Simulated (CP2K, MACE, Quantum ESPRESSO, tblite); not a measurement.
# Bulk modulus two ways: I4/m (COD entry) Ti5Te4, size series (72 atoms), CP2K double zeta, PBE

The cell holds 72 atoms (40 Ti and 32 Te). Recipe: I4/m (COD entry) Ti5Te4 (cell 10.16, 10.16, 3.772, 90, 90, 90), 1 x 1 x 4 conventional cells; every coordinate displaced by a Gaussian of 0.05 Å. Then the atoms were relaxed with MACE MPA-0 medium in the fixed cell.

Calculated with CP2K 2026.2: PBE; DZVP-UZH, GTH-PBE potentials, 800 Ry; k-points Γ. The cell is scaled evenly by ±3 % in volume, with fractional positions held.

| volume (Å³/atom) | energy less the middle row's (meV/atom) | pressure (GPa) |
| --- | --- | --- |
| 20.999 | 9.709 | 4.040 |
| 21.649 | 0.000 | 0.837 |
| 22.298 | 2.282 | -1.890 |

Task: Find the bulk modulus at the middle volume from the pressures and from the energies, and check the printed pressure against the slope of the energy (1 meV/Å³ = 0.16022 GPa).

**Working.**

The step is h = 0.6495 Å³. From pressures: B = −V dP/dV = 21.649 × (4.040 − (-1.890)) / (2 × 0.6495) = 98.8 GPa.

From energies: B = V d²E/dV² = 21.649 × (9.709 + (2.282)) / 0.6495² = 615.4 meV/Å³ = 98.6 GPa.

Slope: P = −dE/dV = −(2.282 − (9.709)) / (2 × 0.6495) = 5.72 meV/Å³ = 0.92 GPa, against 0.84 GPa printed.

The two moduli agree within 0 %.

A central difference over ±3 % overstates P by about B(1 + B′)(0.03)²/6, some 0.07 GPa for B′ = 4.

Limits: three points, a static cell at zero temperature, the cell shape held; the modulus is that at 0.8 GPa, not at zero pressure.

Wall times in the study that this comes from, which may hold more runs than are used here (Ti5Te4, 72 atoms), on shared hosts:

| program | run | level | k-mesh | basis | hardware | runs | wall time |
| --- | --- | --- | --- | --- | --- | --- | --- |
| CP2K | single point | PBE | 1×1×1 | DZVP-UZH | 4 MPI ranks of Arm Neoverse V1 | 3 | 4.1 to 4.5 min each |

[Hosts, paths, dates, database ids (printed as entryN), source tags and the programs' standing remarks are cut or masked in the printed files.]

[This study's Quantum ESPRESSO runs used version 7.5.]
